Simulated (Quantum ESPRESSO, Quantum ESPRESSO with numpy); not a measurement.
# Calculated records

### MgO: polar coupling, polarons and model mobilities

The structure is hexagonal, space group P-6m2 (No. 187). The conventional cell has a = 2.909 Å, b = 2.909 Å, c = 2.657 Å, α = 90.00°, β = 90.00°, γ = 120.00°. Nearest to Mg lie 6 O at 2.14 Å. Nearest to O lie 6 Mg at 2.14 Å. Farther neighbours and most contacts between anions are not listed.

```yaml
method: DFT PBEsol, scalar-relativistic, plane waves, PseudoDojo stringent norm-conserving pseudopotentials
program: Quantum ESPRESSO 7.5 and Quantum ESPRESSO with numpy post-processing
settings_of_one_run: cutoff 92 Ry, 9×9×8 k-mesh, fixed occupations, acoustic sum rule “simple”, q direction (0, 0, 1)
notes: The continuum model cannot tell whether a carrier traps itself on a few atoms, as holes do in many halides and oxides. Two models stand side by side: the polaron model dresses the carrier and counts polar modes alone, while the relaxation-time model keeps the bare mass and adds acoustic and impurity scattering, so their mobilities need not agree. Hellwarth’s formula also reads low where kT is well under the phonon energy, by about 3kT/2ħω. These are closed-form models on parabolic, isotropic bands, good for trends. They leave out intervalley, optical deformation and piezoelectric scattering, so where polar coupling is weak the mobilities can be several times too high, for holes up to ten times. Semilocal functionals usually give gaps that are too small, and light masses that are too light along with them.
electron_polaron: α = 1.52, binding 126 meV, Hellwarth mobility (polar modes) 96.5 cm²/Vs at 300 K
hole_polaron: α = 5.55, binding 498 meV, Hellwarth mobility (polar modes) 2.1 cm²/Vs at 300 K
electron_mobility_model_300_k_1e17_cm_minus3: 316 cm²/Vs
electron_hydrogenic_level: 23.2 meV, effective-mass donor or acceptor, conductivity mass and static constant
electron_bohr_radius: 23.2 Å
hole_hydrogenic_level: 98.5 meV, effective-mass donor or acceptor, conductivity mass and static constant
hole_bohr_radius: 5.48 Å
wannier_exciton_binding: 277, 18.8 meV, with eps_inf and with eps_static
```

The relaxation-time mobilities include in-scattering, computed again from the inputs after a first pass without it. Both carriers couple with intermediate strength, and form large polarons of raised mass.

Wall times in the study that this comes from, which may hold more runs than are used here (PBEsol, MgO, 2 atoms, cutoff 92 Ry), on shared hosts:

| program | run | k-mesh | dense mesh | hardware | runs | wall time |
| --- | --- | --- | --- | --- | --- | --- |
| Quantum ESPRESSO's pw.x | SCF | 9×9×6 | – | 4 MPI ranks of Arm Neoverse V1 | 1 | 4.1 s |
| Quantum ESPRESSO's pw.x | cell relaxation | 9×9×8 | – | 4 MPI ranks of Arm Neoverse V1 | 1 | 23 s |
| Quantum ESPRESSO's pw.x | SCF | 9×9×8 | – | 4 MPI ranks of Arm Neoverse V1 | 1 | 5.7 s |
| Quantum ESPRESSO's pw.x | states at fixed density | 18×18×16 | 18×18×16 | 4 MPI ranks of Arm Neoverse V1 | 1 | 18 s |
| Quantum ESPRESSO's pw.x | bands at fixed density | – | – | 4 MPI ranks of Arm Neoverse V1 | 8 | 0.98 to 8.4 s each |
| Quantum ESPRESSO's pw.x | SCF | 6×6×6 | – | 4 MPI ranks of Arm Neoverse V1 | 4 | 2.8 to 3.1 s each |
| Quantum ESPRESSO's pw.x | relaxation of atoms | 6×6×6 | – | 4 MPI ranks of Arm Neoverse V1 | 2 | 4.4 to 8.9 s each |
| Quantum ESPRESSO's ph.x | phonons by linear response | 9×9×8 | – | 4 MPI ranks of Arm Neoverse V1 | 1 | 83 s |
| Quantum ESPRESSO's dynmat.x | zone-centre modes, IR and Raman | 9×9×8 | – | 1 thread of Arm Neoverse V1 | 3 | 0.45 to 0.46 s each |

Each time is that of one step. Some steps read the files of earlier runs, which need not all be listed here.

[Launcher and loader lines and one remark on files are left out of these logs.]

[Logs are printed without paths, hosts, clocks, repeated set-up lines and the standing remarks that a program may print on its own settings, such as how far it seeks lower states.]

[Hosts, paths, dates, database ids (printed as entryN), source tags and the programs' standing remarks are cut or masked in the printed files.]
